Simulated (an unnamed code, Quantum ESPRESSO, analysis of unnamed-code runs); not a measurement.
# Preparing BN (P6_3mc) as a host crystal

Before any defect goes in: BN (P6_3mc) at rest, and how it screens a charge.

Method: plane-wave PAW DFT, LDA; relaxation of the host's cell and atoms, in the first sound run; inputs show where later runs differ, in the unnamed code.

### Step 1. Starting point

Symmetry: P6_3mc, No. 186, hexagonal system. The conventional cell has a = 2.541 Å, b = 2.541 Å, c = 4.203 Å, α = 90.00°, β = 90.00°, γ = 120.00°. Nearest to B lie 4 N at 1.56 to 1.57 Å. N has 4 B at 1.56 to 1.57 Å nearest. Farther neighbours and most contacts between anions are not listed.

### Step 2. Host cell relaxation

Lattice and positions are set free, within the symmetry that the program keeps.

cell/input.yaml

```yaml
crystal:
  lattice:
    - [2.5409968, 0.0, 0.0]
    - [-1.2704984, 2.2005678, 0.0]
    - [0.0, 0.0, 4.2032911]
  atoms:
    - { symbol: B, position: [0.33333333, 0.66666667, 0.0007679] }
    - { symbol: B, position: [0.66666667, 0.33333333, 0.5007679] }
    - { symbol: "N", position: [0.33333333, 0.66666667, 0.3752321] }
    - { symbol: "N", position: [0.66666667, 0.33333333, 0.8752321] }
basis:
  ecutwfc: 420
  xc_grid: 2
hamiltonian:
  xc: lda
kpoints:
  mp_grid: { grid: [12, 12, 7] }
scf:
  occupations: { method: fixed }
  max_iter: 100
relax:
  f_tol: 0.005
  max_steps: 60
  cell: {}
output:
  forces: true
  stress: true
checkpoint:
  write: "../cell.run"
  compress: false
  write_wavefunctions: false
  write_every: 100000
```

Started as:

```console
$ dft run input.yaml --threads 4 --pin off --max-ram 15073MiB --backend cpu --events-out ev --progress --plain --runs-dir out
```

Numbers of over 12 decimals in the logs are rounded to 6 here.

The program printed:

```text
[... repeated set-up lines and file paths are left out, and long positions are rounded to six places ...]
Engine: dft, aarch64-unknown-linux-gnu
Pseudopotentials: kind: paw
Pseudopotential: B, paw, valence charge 3, recommended cutoff 420 eV (normal), B.paw
Pseudopotential: N, paw, valence charge 5, recommended cutoff 420 eV (normal), N.paw
Functional definition: SPW92
  exchange = slater_x
  correlation = pw_c
Crystal: 4 atoms, lattice volume = 23.503 Å³
Basis set: ecut = 420 eV, 465 PW (Γ), exchange–correlation on 36×36×60 points (8 copies of the dense FFT grid, shifted against one another)
Bands: 12, of which v1, the nominal top of the filled ones, is band 8 counted from 1 (7 counted from 0)
Symmetry: 12 space group operations
Space group: P63mc (ITA 186), of the structure as read, at distance tolerance 2.9e-5 Å
k-points: 76 of 1008 (time reversal used)
Non-local potential: B, projectors of the file, l = 0: 2, l = 1: 2, l = 2: 1
Non-local potential: N, projectors of the file, l = 0: 2, l = 1: 2, l = 2: 1
PAW form: soft (Blöchl's): semilocal exchange-correlation on the pseudo side does not see the compensation charge
PAW frozen core: B, regenerated for the run's functional, and the local potential with it (the file was generated under x = pbe(κ = 0.804, μ = 0.219515), c = pbe(β = 0.066725))
PAW frozen core: N, regenerated for the run's functional, and the local potential with it (the file was generated under x = pbe(κ = 0.804, μ = 0.219515), c = pbe(β = 0.066725))
PAW one-centre angular grid: B, 110 points (default); XC on 64 Gauss nodes
PAW one-centre angular grid: N, 110 points (default); XC on 64 Gauss nodes
Initial density: superposition of atomic densities (neutral atoms: chi_scale 0, normalization atom), corrected by the library's trained network
Initial wavefunctions: pseudopotential atomic-orbital guess
Functional: x = slater, c = lda
SCF iter   1: F=—  HF=-1052.858893 eV  |F-HF|=—  |Δ(HF+E_count)|=         —  Δρ=9.85e-3  dr2=1.80e-2  ethr=1.77e-3  ⟨swp⟩=4.5  Hψ=4261  notcnv=0  defer=106
preconditioner: auto → none  [insulator: Δε(μ)=4.887 eV  Ē_g=17.499 eV  n_scr=2 (ndim 8)  ℏωp=30.6 eV  f_vac=0.000  ε∞_Penn≈4.1]
SCF iter   2: F=—  HF=-1052.853717 eV  |F-HF|=—  |Δ(HF+E_count)|=   5.18e-3  Δρ=3.88e-3  dr2=1.51e-3  ethr=1.13e-4  ⟨swp⟩=2.9  Hψ=2167  notcnv=0  defer=147
SCF iter   3: F=—  HF=-1052.853256 eV  |F-HF|=—  |Δ(HF+E_count)|=   4.60e-4  Δρ=1.55e-3  dr2=1.82e-4  ethr=9.42e-6  ⟨swp⟩=2.0  Hψ=1534  notcnv=0  defer=147
SCF iter   4: F=—  HF=-1052.853208 eV  |F-HF|=—  |Δ(HF+E_count)|=   4.84e-5  Δρ=1.72e-4  dr2=2.06e-6  ethr=1.14e-6  ⟨swp⟩=1.0  Hψ=912  notcnv=0  defer=9
SCF iter   5: F=—  HF=-1052.853207 eV  |F-HF|=—  |Δ(HF+E_count)|=   7.86e-7  Δρ=1.51e-5  dr2=1.76e-8  ethr=1.29e-8  ⟨swp⟩=2.2  Hψ=1496  notcnv=0
SCF iter   6: F=-1052.853207 eV  HF=-1052.853207 eV  |F-HF|=6.87e-11  |Δ(HF+E_count)|=  4.62e-10  Δρ=1.77e-6  dr2=2.31e-10  ethr=1.10e-10  ⟨swp⟩=1.5  Hψ=2946  notcnv=0
SCF 1 converged in 6 iterations: F = -1052.853207 eV  dr2 = 2.31e-10
  greatest PAW one-centre occupation: 0.781 electrons in one spin orbital (limit 2), on the N atom at site 3 (counted from 0), in its partial waves of l = 0
relax step   1: F+E_penalty+E_count = -1052.85320715 eV  Δ(F+E_penalty+E_count) = +0.000e0 eV  max|allowed force component| = 9.832e-3 eV/Å  Δτ_max = 0.0000 Å  P = -8.047 GPa  Ω = 23.503 Å³  (6 SCF iters, dr2 threshold 1.00e-7 eV, accepted)
[... the SCF cycles and remarks between the steps are left out from here to the last step ...]
relax step   2: F+E_penalty+E_count = -1052.86557378 eV  Δ(F+E_penalty+E_count) = -1.237e-2 eV  max|allowed force component| = 5.618e-3 eV/Å  Δτ_max = 0.0001 Å  P = -3.309 GPa  Ω = 23.222 Å³  energy of the carried Pulay correction = +2.366e-3 eV  (4 SCF iters, dr2 threshold 4.00e-7 eV, accepted)
relax step   3: F+E_penalty+E_count = -1052.86915947 eV  Δ(F+E_penalty+E_count) = -3.586e-3 eV  max|allowed force component| = 3.866e-4 eV/Å  Δτ_max = 0.0000 Å  P = +0.082 GPa  Ω = 23.030 Å³  energy of the carried Pulay correction = +4.001e-3 eV  (4 SCF iters, dr2 threshold 4.00e-7 eV, accepted)
relax step   4: F+E_penalty+E_count = -1052.86911964 eV  Δ(F+E_penalty+E_count) = +3.983e-5 eV  max|allowed force component| = 6.297e-3 eV/Å  Δτ_max = 0.0001 Å  P = +0.001 GPa  Ω = 23.034 Å³  energy of the carried Pulay correction = +3.962e-3 eV  (3 SCF iters, dr2 threshold 4.17e-8 eV, rejected (line search))
relax step   5: F+E_penalty+E_count = -1052.86913094 eV  Δ(F+E_penalty+E_count) = +2.854e-5 eV  max|allowed force component| = 4.331e-4 eV/Å  Δτ_max = 0.0000 Å  P = +0.017 GPa  Ω = 23.033 Å³  energy of the carried Pulay correction = +3.971e-3 eV  (4 SCF iters, accepted)
relax step   6: F+E_penalty+E_count = -1052.86563118 eV  Δ(F+E_penalty+E_count) = +3.500e-3 eV  max|allowed force component| = 7.951e-4 eV/Å  Δτ_max = 0.0000 Å  P = -0.234 GPa  Ω = 23.033 Å³  stress off target by 2.50e-1 GPa  SCF on the basis re-selected at this cell (its energy is not comparable with the rows above)  (5 SCF iters)
relax step   7: F+E_penalty+E_count = -1052.86574799 eV  Δ(F+E_penalty+E_count) = -1.168e-4 eV  max|allowed force component| = 5.343e-6 eV/Å  Δτ_max = 0.0000 Å  P = -0.011 GPa  Ω = 23.021 Å³  energy of the carried Pulay correction = +1.070e-4 eV  (3 SCF iters, dr2 threshold 1.56e-7 eV, accepted)
iter 1 solved again at ethr=2.55e-8 eV; its pass at ethr=3.10e-3 eV (dr2=4.09e-6 eV) is discarded
SCF iter   1: F=—  HF=-1052.865637 eV  |F-HF|=—  |Δ(HF+E_count)|=         —  Δρ=1.80e-5  dr2=5.55e-8  ethr=2.55e-8  ⟨swp⟩=3.0  Hψ=7032  notcnv=0  defer=142
SCF iter   2: F=—  HF=-1052.865637 eV  |F-HF|=—  |Δ(HF+E_count)|=   1.17e-7  Δρ=8.35e-6  dr2=8.16e-9  ethr=3.47e-10  ⟨swp⟩=2.7  Hψ=1574  notcnv=0  defer=42
SCF iter   3: F=—  HF=-1052.865637 eV  |F-HF|=—  |Δ(HF+E_count)|=   1.93e-9  Δρ=2.99e-6  dr2=1.66e-9  ethr=5.10e-11  ⟨swp⟩=2.5  Hψ=1520  notcnv=0  defer=42
SCF iter   4: F=-1052.865637 eV  HF=-1052.865637 eV  |F-HF|=3.18e-12  |Δ(HF+E_count)|=  4.75e-10  Δρ=5.21e-7  dr2=1.80e-11  ethr=1.00e-12  ⟨swp⟩=3.1  Hψ=3778  notcnv=0
SCF 8 converged in 4 iterations: F = -1052.865637 eV  dr2 = 1.80e-11
relax step   8: F+E_penalty+E_count = -1052.86563696 eV  Δ(F+E_penalty+E_count) = +1.110e-4 eV  max|allowed force component| = 5.223e-5 eV/Å  Δτ_max = 0.0000 Å  P = -0.012 GPa  Ω = 23.021 Å³  stress off target by 1.24e-2 GPa  SCF on the basis re-selected at this cell (its energy is not comparable with the rows above)  (4 SCF iters)
basis re-selected at this cell: Δ(F+E_penalty+E_count) = +1.110e-4 eV, ΔP = -0.002 GPa vs the last step (what re-selecting the basis moved, of the pressure what is left beyond the Pulay correction that the steps carried, after the strain that the cell walked [...]
SCF converged after 4 iterations
Free energy (F): -1052.865637 eV
Harris-Foulkes:  -1052.865637 eV  (|F-HF|=3.18e-12)
Internal energy: -1052.865637 eV  (E = F + TS)
E sigma→0 (E₀):  -1052.865637 eV
Fermi energy:    11.511036 eV
--- Per-component energies (eV) ---
  E_band       = 54.241483
  E_kinetic    = 373.562934
  E_local      = -349.956644  (includes V_loc(G=0)·N_el)
  E_nonlocal   = 117.568014
  E_hartree    = 96.765811
  E_xc         = -185.960628
  E_vxc        = -232.180108  (∫ρ·V_xc dr)
  E_paw        = -383.031855  (= ΣΔE_a)
  E_vpaw       = -48.284541  (= ΣTr[D̂ρ^β])
  E_aug_tail   = 0.000194  (compensation charges beyond the density's cutoff)
  E_ewald      = -722.065220
  E_core_change = 0.251757  (= ΣΔE_core)
  E_smearing   = -0.000000  (= −TS)
  E_closure    = 0.000000  (closes the sum)
  Σ components = -1052.865637   (vs F -1052.865637, Δ=0.00e0)
--- Forces (eV/Å), atoms counted from 1 ---
  atom   1  B     -0.00000000    -0.00000000     0.00005221
  atom   2  B      0.00000000     0.00000000     0.00005221
  atom   3  N      0.00000000     0.00000000    -0.00005225
  atom   4  N      0.00000000     0.00000000    -0.00005225
  max |Σ_I F_I| component: 6.47e-8 eV/Å
--- Stress (GPa, compression-positive) ---
       -0.012216       0.000000       0.000000
        0.000000      -0.012216       0.000000
        0.000000       0.000000      -0.012419
  P = ⅓ Tr σ = -0.0123 GPa (-0.123 kbar)
--- Relaxed structure (6 steps of the walk, 5 accepted, 2 SCFs on fresh bases) ---
  F+E_penalty+E_count = -1052.86563696 eV   max|allowed force component| = 5.223e-5 eV/Å   (the final SCF, on the basis selected at the relaxed cell)
  cell:  # Å, volume = 23.0206 Å³
    - [2.523226, 3.2882107279244797e-19, 6.435126238691809e-19]
    - [-1.261613, 2.185178, -3.2175631193459097e-19]
    - [1.064492041938972e-18, 0, 4.175158]
  atoms:
    - { symbol: B, position: [0.333333, 0.666667, 0.000803] }
    - { symbol: B, position: [0.666667, 0.333333, 0.500803] }
    - { symbol: N, position: [0.333333, 0.666667, 0.375197] }
    - { symbol: N, position: [0.666667, 0.333333, 0.875197] }
```

Run time: 3.9 s. Hardware: 4 threads of Arm Neoverse V1, shared host; peak memory 0.31 GiB; 13 s of CPU time.

The steps of the relaxation:

```tsv
step	energy less that of the first step (eV)	largest force component (eV/Å)	pressure (GPa)	volume (Å³)
1	0.0000	0.0098	-8.05	23.50
2	-0.0124	0.0056	-3.31	23.22
3	-0.0160	0.0004	0.08	23.03
4	-0.0159	0.0063	0.00	23.03
5	-0.0159	0.0004	0.02	23.03
6	-0.0124	0.0008	-0.23	23.03
7	-0.0125	0.0000	-0.01	23.02
8*	-0.0124	0.0001	-0.01	23.02
```

Relaxation steps marked * repeat the geometry before them on a plane-wave basis chosen anew for their cell, so energy and pressure can jump there. The log counts 2 steps on a newly chosen plane-wave basis, not all of them marked here; energy and pressure can jump at such steps. Relaxation step 4 was tried and not accepted.

Forces are held to the 12 operations that the run works with; a distortion that breaks them can't arise in this run.

```tsv
conventional cell, symmetrised	before	after	change
a (Å)	2.541	2.523	-0.7 %
b (Å)	2.541	2.523	-0.7 %
c (Å)	4.203	4.175	-0.7 %
volume (Å³/atom)	5.88	5.76	-2.1 %
```

The relaxed structure:

```xyz
4
Lattice="2.5232 0.0000 0.0000 -1.2616 2.1852 0.0000 0.0000 0.0000 4.1752" Properties=species:S:1:pos:R:3 pbc="T T T"
B     0.0000    1.4568    0.0034
B     1.2616    0.7284    2.0909
N     0.0000    1.4568    1.5665
N     1.2616    0.7284    3.6541
```

Numbers from this step:

```
pressure : -0.01228 GPa
```

The relaxation ends with a largest force component of 5.2e-5 eV/Å and a pressure of -0.01 GPa.

### Step 3. Dielectric tensors of the host

The response to a uniform electric field gives the electronic dielectric tensor.

This step: plane-wave PAW DFPT, PBEsol; dielectric tensors, Born charges and zone-centre modes of the host (unnamed code).

eps/input.yaml

```yaml
crystal:
  lattice:
    - [2.5232262702, 0.0, 0.0]
    - [-1.2616131351, 2.1851780495, 0.0]
    - [0.0, 0.0, 4.1751583976]
  atoms:
    - { symbol: B, position: [0.3333333333, 0.6666666667, 0.0008026669] }
    - { symbol: B, position: [0.6666666667, 0.3333333333, 0.5008026669] }
    - { symbol: "N", position: [0.3333333333, 0.6666666667, 0.3751973331] }
    - { symbol: "N", position: [0.6666666667, 0.3333333333, 0.8751973331] }
basis:
  ecutwfc: 420
hamiltonian:
  xc: pbesol
kpoints:
  mp_grid: { grid: [11, 11, 6] }
scf:
  occupations: { method: fixed }
  max_iter: 100
phonons:
  method: dfpt
  dielectric: true
  rigid_motions: translations
```

The program printed:

```text
[...]
Crystal: 4 atoms, lattice volume = 23.021 Å³
Basis set: ecut = 420 eV, 451 PW (Γ), exchange–correlation on 36×36×60 points (8 copies of the dense FFT grid, shifted against one another)
Bands: 12, of which v1, the nominal top of the filled ones, is band 8 counted from 1 (7 counted from 0)
Symmetry: 12 space group operations
k-points: 204 of 726 (irreducible under 2 space group operations, time reversal used)
[...]
SCF iter   1: F=—  HF=-1067.601448 eV  |F-HF|=—  |Δ(HF+E_count)|=         —  Δρ=1.20e-2  dr2=2.51e-2  ethr=1.77e-3  ⟨swp⟩=4.5  Hψ=11490  notcnv=0  defer=353
[...]
SCF iter   6: F=-1067.593046 eV  HF=-1067.593046 eV  |F-HF|=5.25e-11  |Δ(HF+E_count)|=   3.80e-9  Δρ=9.89e-7  dr2=9.28e-11  ethr=1.00e-12  ⟨swp⟩=6.4  Hψ=16350  notcnv=0
SCF 1 converged in 6 iterations: F = -1067.593046 eV  dr2 = 9.28e-11
[...]
NSCF: frozen V_eff on 6 k-points
DFPT response loops at Γ: preconditioner auto → none (the input reference at scf.mixing.eps_inf says where Resta's filter doesn't serve); β = 0.50; Broyden in place of MSR1
── the response to a field inside a basis, on 12×12×6 k-points: an SCF that follows is theirs, and a resumed run solves both again ──
Bands: 9, of which v1, the nominal top of the filled ones, is band 8 counted from 1 (7 counted from 0)
k-points: 126 of 864 (irreducible under 4 space group operations, time reversal used)
[...]
Eigensolver: Dense (126 Hₖ)
SCF iter   1: F=—  HF=-1067.599412 eV  |F-HF|=—  |Δ(HF+E_count)|=         —  Δρ=7.02e-4  dr2=1.46e-5  ethr=1.00e-1
[...]
SCF iter   4: F=-1067.599424 eV  HF=-1067.599424 eV  |F-HF|=1.35e-9  |Δ(HF+E_count)|=   1.61e-7  Δρ=9.04e-6  dr2=5.46e-9  ethr=6.09e-9
SCF 1 converged in 4 iterations: F = -1067.599424 eV  dr2 = 5.46e-9
[...]
SCF converged after 6 iterations
Free energy (F): -1067.593046 eV
[...]
Internal energy: -1067.593046 eV  (E = F + TS)
E sigma→0 (E₀):  -1067.593046 eV
Fermi energy:    11.724792 eV
[...]
--- Band table (eV; the first three rows and the last of 204) ---
  k-point 0: bands = [... 4 lower, 9.5328, 11.4305, 11.7248, 11.7248, 20.1480, 20.1480, 20.4065, 21.5180]
  k-point 1: bands = [... 4 lower, 9.6539, 10.5140, 11.5422, 11.5422, 20.3513, 20.3513, 20.7684, 21.5022]
  [... further k-points left out ...]
--- Phonons (Γ-DFPT): 4 representative perturbations + reference, on 204 of 726 k-points (Σ response iterations 12) ---
  k mesh reduced under 2 symmetry operations, with k and −k counted as one. Each operation leaves every solved perturbation unchanged. A smaller set is not considered because the run solves the response to a homogeneous field
  ASR residual: 1.995e-4 → 0.000e0 eV/Å²; symmetrization residual: 6.641e-5 eV/Å²
  ASR residual per site (eV/Å²): 1.58e-4 1.58e-4 1.99e-4 1.99e-4
  Γ frequencies (cm⁻¹): 0.00 0.00 0.00 470.34 470.34 992.55 992.55 994.57 1053.62 1086.74 1086.74 1132.05
  ε∞ (high-frequency dielectric tensor):
        4.571730    -0.000000    -0.000000
       -0.000000     4.571730    -0.000000
       -0.000000    -0.000000     4.731598
  ε⁰ (static dielectric tensor: ions relaxed, cell fixed):
        6.552769    -0.000000    -0.000000
       -0.000000     6.552769    -0.000000
       -0.000000    -0.000000     7.072122
  ε⁰ − ε∞ (ionic part):
        1.981039    -0.000000     0.000000
       -0.000000     1.981039    -0.000000
        0.000000    -0.000000     2.340524
  softest optical mode at Γ: 470.34 cm⁻¹; the repairs (sum rule, projections) moved no ω² at Γ by more than (4.90 cm⁻¹)²
  Born effective charges Z* (e; rows j = field, columns β = displacement):
    site 0:
         1.82732   -0.00000   -0.00000
        -0.00000    1.82732    0.00000
        -0.00000    0.00000    1.92567
    site 1:
         1.82732   -0.00000   -0.00000
        -0.00000    1.82732   -0.00000
        -0.00000   -0.00000    1.92567
    site 2:
        -1.82732    0.00000    0.00000
         0.00000   -1.82732   -0.00000
         0.00000   -0.00000   -1.92567
    site 3:
        -1.82732    0.00000    0.00000
         0.00000   -1.82732    0.00000
         0.00000    0.00000   -1.92567
  Z* charge neutrality: 1.232e-3 e pre-enforcement
  solved inside a basis spanned on kpoints, on 12×12×6 k-points, its susceptibility summed on 16×16×8: ε∞ is read to err by 1.2e-2, Z* by 6.9e-3 e (field_mesh: kpoints solves on kpoints); Z* is corrected for what the basis lacks
  optical modes at Γ without the LO–TO term, one row a degenerate level:
      ω (cm⁻¹)  modes    IR ((D/Å)²/amu)
        470.34      2             0.0000
        992.55      2             0.0000
        994.57      1             0.0000
       1053.62      1            28.0438
       1086.74      2            50.5046
       1132.05      1             0.0000
  optical modes at Γ + LO–TO along q̂ = [1.0000, 0.0000, 0.0000]:
      ω (cm⁻¹)  modes    IR ((D/Å)²/amu)
        470.34      2             0.0000
        992.55      2             0.0000
        994.57      1             0.0000
       1053.62      1            28.0438
       1086.74      1            25.2523
       1132.05      1             0.0000
       1301.06      1            25.2523
  optical modes at Γ + LO–TO along q̂ = [0.0000, 1.0000, 0.0000]:
      ω (cm⁻¹)  modes    IR ((D/Å)²/amu)
        470.34      2             0.0000
        992.55      2             0.0000
        994.57      1             0.0000
       1053.62      1            28.0438
       1086.74      1            25.2523
       1132.05      1             0.0000
       1301.06      1            25.2523
  optical modes at Γ + LO–TO along q̂ = [0.0000, 0.0000, 1.0000]:
      ω (cm⁻¹)  modes    IR ((D/Å)²/amu)
        470.34      2             0.0000
        992.55      2             0.0000
        994.57      1             0.0000
       1086.74      2            50.5046
       1132.05      1             0.0000
       1288.11      1            28.0438
```

It took 20 s on 4 threads; peak memory 0.56 GiB.

The column dr2 measures how far the density is from self-consistency, as an energy; F and HF (Harris–Foulkes) agree once it is small.

Electronic dielectric tensor:

```
4.57 0.00 0.00
0.00 4.57 0.00
0.00 0.00 4.73
```

Static dielectric tensor:

```
6.55 0.00 0.00
0.00 6.55 0.00
0.00 0.00 7.07
```

The principal values of the electronic dielectric tensor are 4.57, 4.57 and 4.73. The principal values of the static dielectric tensor are 6.55, 6.55 and 7.07.

[end of part 1 of 3]

[Logs are printed without paths, hosts, clocks, repeated set-up lines and the standing remarks that a program may print on its own settings, such as how far it seeks lower states.]

[Hosts, paths, dates, database ids (printed as entryN), source tags and the programs' standing remarks are cut or masked in the printed files.]

[Runs of the host that timed out are not shown.]

[For some hosts the program warned that the k-mesh of the response run may be too coarse for force constants and the static dielectric constant; such warnings are not always shown.]

[This study's Quantum ESPRESSO runs used version 7.5.]
